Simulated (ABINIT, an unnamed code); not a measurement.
# Quasiparticle gap of SrAlSiH (P3m1) in ABINIT

Wanted: ground state, empty states, screening and self-energy for SrAlSiH (P3m1).

Main program and level: ABINIT 10.8.3; LDA and many-body steps on it, plane waves.

### Step 1. Starting point

It takes space group P3m1 (No. 156, trigonal). The conventional cell has a = 4.229 Å, b = 4.229 Å, c = 4.965 Å, α = 90.00°, β = 90.00°, γ = 120.00°. Nearest to Sr lie 3 H at 2.50 Å and 3 Si at 3.29 Å. Nearest to Al lie 1 H at 1.75 Å and 3 Si at 2.49 Å. Nearest to Si lie 3 Al at 2.49 Å and 3 Sr at 3.29 Å and 3 H at 3.30 Å. Nearest to H lie 1 Al at 1.75 Å and 3 Sr at 2.50 Å. Farther neighbours are not listed.

The cell and positions are those that the Materials Project relaxed with its own functionals (PBE, PBE+U or r2SCAN), kept fixed.

### Step 2. Ground state

This step: ABINIT 10.8.3; DFT, LDA, plane waves, norm-conserving pseudopotentials.

The ground-state density comes first.

File run.abi:

```
acell 3*1.0 Angstrom
rprim 
  4.229390707967 0.000000000008 0.000000000000
  -2.114695353990 3.662759795625 0.000000000000
  0.000000000000 0.000000000000 4.964784000000
ntypat 4
znucl 38 13 14 1
natom 4
typat 1 2 3 4
xred 
  0.000000000000 0.000000000000 0.000185000000
  0.666666666667 0.333333333333 0.460426000000
  0.333333333333 0.666666666667 0.554735000000
  0.666666666667 0.333333333333 0.107654000000
pp_dirpath "pseudos"
pseudos "Sr.upf, Al.upf, Si.upf, H.upf"
ecut 31
ngkpt 6 6 4
nshiftk 1
shiftk 0 0 0
kptopt 1
chksymbreak 0
nband 15
occopt 1
tolvrs 1e-10
nstep 60
prtwf 0
optforces 0
optstress 0
indata_prefix "in"
outdata_prefix "out"
tmpdata_prefix "tmp"
```

The run is started by

```bash
> OMP_NUM_THREADS=1 mpirun -n 4 abinit run.abi > log
```

Numbers of over 12 decimals in the logs are rounded to 6 here.

Log:

```text
.Version 10.8.3 of ABINIT. v10.8.2 released Aug 2026.

 Symmetries : space group P3 m 1 (#156); Bravais hP (primitive hexag.)
================================================================================
 Values of the parameters that define the memory need of the present run
     intxc =       0    ionmov =       0      iscf =       7    lmnmax =       6
     lnmax =       6     mgfft =      48  mpssoang =       3    mqgrid =    3001
     natom =       4  nloc_mem =       1    nspden =       1   nspinor =       1
    nsppol =       1      nsym =       6    n1xccc =    2501    ntypat =       4
    occopt =       1   xclevel =       1
-    mband =          15        mffmem =           1         mkmem =           6
       mpw =        4317          nfft =       97200          nkpt =          24
================================================================================
  Rough estimation (10% accuracy) of disk space for files :
================================================================================

--------------------------------------------------------------------------------
------------- Echo of variables that govern the present computation ------------
--------------------------------------------------------------------------------
 -outvars: echo values of preprocessed input variables --------
            acell      1.8897261259E+00  1.8897261259E+00  1.8897261259E+00 Bohr

      chksymbreak           0
             ecut      3.10000000E+01 Hartree
-          fftalg         312

              ixc       -1012
              kpt      0.00000000E+00  0.00000000E+00  0.00000000E+00
                       1.66666667E-01  0.00000000E+00  0.00000000E+00
                       3.33333333E-01  0.00000000E+00  0.00000000E+00
                       5.00000000E-01  0.00000000E+00  0.00000000E+00
                       1.66666667E-01  1.66666667E-01  0.00000000E+00
                       3.33333333E-01  1.66666667E-01  0.00000000E+00
                       3.33333333E-01  3.33333333E-01  0.00000000E+00
                       0.00000000E+00  0.00000000E+00  2.50000000E-01
                       1.66666667E-01  0.00000000E+00  2.50000000E-01
   [... 13 further rows ...]
                       3.33333333E-01  1.66666667E-01  5.00000000E-01
                       3.33333333E-01  3.33333333E-01  5.00000000E-01
         kptrlatt        6    0    0      0    6    0      0    0    4
          kptrlen      3.75283281E+01
P           mkmem           6
            natom           4
            nband          15
            ngfft          45      45      48
             nkpt          24
            nstep          60
             nsym           6
           ntypat           4
              occ      2.000000  2.000000  2.000000  2.000000  2.000000  2.000000
                       2.000000  2.000000  2.000000  0.000000  0.000000  0.000000
[...]
optforces           0
        optstress           0
            prtwf           0
            rprim      4.2293907080E+00  8.0000000000E-12  0.0000000000E+00
[...]
spgroup         156

           tolvrs      1.00000000E-10

             xred      0.0000000000E+00  0.0000000000E+00  1.8500000000E-04
[...]
znucl       38.00000   13.00000   14.00000    1.00000

================================================================================

 chkinp: Checking input parameters for consistency.

================================================================================
== DATASET  1 ==================================================================
-   mpi_nproc: 4, omp_nthreads: 1 (-1 if OMP is not activated)

--- !DatasetInfo
iteration_state: {dtset: 1, }
dimensions: {natom: 4, nkpt: 24, mband: 15, nsppol: 1, nspinor: 1, nspden: 1, mpw: 4317, }
cutoff_energies: {ecut:  31.0, pawecutdg:  -1.0, }
electrons: {nelect:   1.80000000E+01, charge:   0.00000000E+00, occopt:   1.00000000E+00, tsmear:   1.00000000E-02, }

 Real(R)+Recip(G) space primitive vectors, cartesian coordinates (Bohr,Bohr^-1):
 R(1)=  7.9923901  0.0000000  0.0000000  G(1)=  0.1251190  0.0722375  0.0000000
 R(2)= -3.9961951  6.9216129  0.0000000  G(2)=  0.0000000  0.1444750  0.0000000
 R(3)=  0.0000000  0.0000000  9.3820820  G(3)=  0.0000000  0.0000000  0.1065861
 Unit cell volume ucvol=  5.1901894E+02 bohr^3
 Angles (23,13,12)=  9.00000000E+01  9.00000000E+01  1.20000000E+02 degrees

 getcut: wavevector=  0.0000  0.0000  0.0000  ngfft=  45  45  48
         ecut(hartree)=     31.000   => boxcut(ratio)=   2.04125

--- Pseudopotential description ------------------------------------------------
- Sr Generated using ONCVPSP code by D. R. Hamann
- 38.00000  10.00000  180309                  znucl, zion, pspdat
12 -1012 2 -1 1812                            pspcod,pspxc,lmax,lloc,mmax
     nproj     2     2     2
  pspatm : epsatm=   12.22067766
         --- l  ekb(1:nproj) -->
[...]
pspatm: atomic psp has been read  and splines computed

- Al Generated using ONCVPSP code by D. R. Hamann
- 13.00000   3.00000  180309                  znucl, zion, pspdat
12 -1012 2 -1 1854                            pspcod,pspxc,lmax,lloc,mmax
     nproj     2     2     2
  pspatm : epsatm=    0.57439143
         --- l  ekb(1:nproj) -->
[...]
pspatm: atomic psp has been read  and splines computed

- Si Generated using ONCVPSP code by D. R. Hamann
- 14.00000   4.00000  180309                  znucl, zion, pspdat
12 -1012 2 -1 1510                            pspcod,pspxc,lmax,lloc,mmax
     nproj     2     2     2
  pspatm : epsatm=    6.67003958
         --- l  ekb(1:nproj) -->
[...]
pspatm: atomic psp has been read  and splines computed

- H Generated using ONCVPSP code by D. R. Hamann
-  1.00000   1.00000  180309                  znucl, zion, pspdat
12 -1012 1 -1 1180                            pspcod,pspxc,lmax,lloc,mmax
     nproj     2     1     0
  pspatm : epsatm=    0.35439867
         --- l  ekb(1:nproj) -->
[...]
1   -0.275071
 pspatm: atomic psp has been read  and splines computed

   3.56751132E+02                                ecore*ucvol(ha*bohr**3)
--------------------------------------------------------------------------------

_setup2: Arith. and geom. avg. npw (full set) are    4278.243    4278.219

================================================================================

--- !BeginCycle
iteration_state: {dtset: 1, }
solver: {iscf: 7, nstep: 60, nline: 4, wfoptalg: 0, }
tolerances: {tolvrs: 1.00E-10, }

     iter   Etot(hartree)      deltaE(h)  residm     vres2
 ETOT  1  -41.511043899235    -4.151E+01 3.870E-02 1.218E+02
 ETOT  2  -41.540204363011    -2.916E-02 7.942E-03 2.698E+00
 ETOT  3  -41.540579433873    -3.751E-04 9.789E-03 7.772E-02
 ETOT  4  -41.540585570677    -6.137E-06 3.477E-03 4.775E-03
 ETOT  5  -41.540585919052    -3.484E-07 9.235E-04 1.789E-04
 ETOT  6  -41.540585933371    -1.432E-08 6.292E-04 1.216E-05
 ETOT  7  -41.540585934339    -9.672E-10 2.798E-04 5.918E-07
 ETOT  8  -41.540585934379    -4.032E-11 4.932E-04 1.360E-08
 ETOT  9  -41.540585934382    -2.657E-12 2.172E-04 6.518E-10
 ETOT 10  -41.540585934381     7.532E-13 3.344E-04 1.808E-11

 At SCF step   10       vres2   =  1.81E-11 < tolvrs=  1.00E-10 =>converged.

--- !ResultsGS
iteration_state: {dtset: 1, }
comment   : Summary of ground state results
lattice_vectors:
- [  7.9923901,   0.0000000,   0.0000000, ]
- [ -3.9961951,   6.9216129,   0.0000000, ]
- [  0.0000000,   0.0000000,   9.3820820, ]
lattice_lengths: [   7.99239,    7.99239,    9.38208, ]
lattice_angles: [ 90.000,  90.000, 120.000, ] # degrees, (23, 13, 12)
lattice_volume:   5.1901894E+02
convergence: {deltae:  7.532E-13, res2:  1.808E-11, residm:  3.344E-04, diffor:  0.000E+00, }
etotal    :  -4.15405859E+01
entropy   :   0.00000000E+00
fermie    :   2.05492941E-01
cartesian_stress_tensor: null
pressure_GPa: null
xred      :
- [  0.0000E+00,   0.0000E+00,   1.8500E-04, Sr]
- [  6.6667E-01,   3.3333E-01,   4.6043E-01, Al]
- [  3.3333E-01,   6.6667E-01,   5.5473E-01, Si]
- [  6.6667E-01,   3.3333E-01,   1.0765E-01,  H]
cartesian_forces: null
force_length_stats: {min: null, max: null, mean: null, }

 Integrated electronic density in atomic spheres:
 ------------------------------------------------
 Atom  Sphere_radius  Integrated_density
[...]
4        2.00000          1.36266238
================================================================================

 ----iterations are completed or convergence reached----

 Mean square residual over all n,k,spin=   27.541E-07; max=  33.436E-05
 reduced coordinates (array xred) for    4 atoms
       0.000000000000      0.000000000000      0.000185000000
       0.666666666667      0.333333333333      0.460426000000
       0.333333333333      0.666666666667      0.554735000000
       0.666666666667      0.333333333333      0.107654000000
 rms dE/dt=  0.0000E+00; max dE/dt=  0.0000E+00; dE/dt below (all hartree)
    1       0.000000000000      0.000000000000      0.000000000000
    2       0.000000000000      0.000000000000      0.000000000000
    3       0.000000000000      0.000000000000      0.000000000000
    4       0.000000000000      0.000000000000      0.000000000000

 cartesian coordinates (angstrom) at end:
    1      0.000000     0.000000     0.000918485
    2      2.114695     1.220920     2.285916
    3     -4.33e-12     2.441840     2.754139
    4      2.114695     1.220920     0.534479
 length scales=  1.889726125908  1.889726125908  1.889726125908 bohr
              =  1.000000000000  1.000000000000  1.000000000000 angstroms
 prteigrs : about to open file out_EIG
 Fermi (or HOMO) energy (hartree) =   0.20549   Average Vxc (hartree)=  -0.34752
 Eigenvalues (hartree) for nkpt=  24  k points:
 kpt#   1, nband= 15, wtk=  0.00694, kpt=  0.0000  0.0000  0.0000 (reduced coord)
  -1.08290   -0.42642   -0.42016   -0.42016   -0.13861    0.04448    0.15218    0.18095
   0.18095    0.25842    0.31265    0.31265    0.36086    0.36106    0.37375
 prteigrs : prtvol=0 or 1, do not print more k-points.

--- !EnergyTerms
iteration_state     : {dtset: 1, }
comment             : Components of total free energy in Hartree
kinetic             :  1.20637846063118E+01
hartree             :  6.33980455666963E+00
xc                  : -1.13333119017071E+01
Ewald energy        : -2.98041608114983E+01
psp_core            :  6.87356673991223E-01
local_psp           : -2.56716327037941E+01
non_local_psp       :  6.17757364564599E+00
total_energy        : -4.15405859343808E+01
total_energy_eV     : -1.13037692874480E+03
band_energy         : -4.07790809456101E+00

== END DATASET(S) ==============================================================
================================================================================

 -outvars: echo values of variables after computation  --------
           etotal     -4.1540585934E+01
            nband          15
             nkpt          24
          spgroup         156
 [... the other variables as echoed above ...]

 Calculation completed.
```

Run time: 15 s. Hardware: 4 MPI ranks of Arm Neoverse V2, shared host; peak memory 0.34 GiB.

This step gave:

```yaml
total_energy: -1130.3769 eV
gap: 0.5333 eV
k_of_the_valence_top: 0, 0, 0.5
k_of_the_conduction_bottom: 0.5, 0, 0
least_direct_gap: 1.231 eV
```

The gap is indirect, with the least direct gap 0.70 eV higher.

(Continued in part 2 of 3.)

[Paths, hosts, dates, memory and timing lines, banners, echoed tables and standing remarks are left out of the program output.]

[Logs are printed without paths, hosts, clocks, repeated set-up lines and the standing remarks that a program may print on its own settings, such as how far it seeks lower states.]

[Runs of the session that timed out or met a known fault of the program may be left out.]

[Hosts, paths, dates, database ids (printed as entryN), source tags and the programs' standing remarks are cut or masked in the printed files.]

[G0W0 gaps are taken among the corrected bands and points alone; a level outside them can change the order at an edge.]

[Where the unnamed code stands beside ABINIT at settings called matched, ABINIT's density can come from a denser mesh and the files from another edition; pairs whose starting gaps differed by over 0.03 eV were left out, so agreement reads better than it is.]
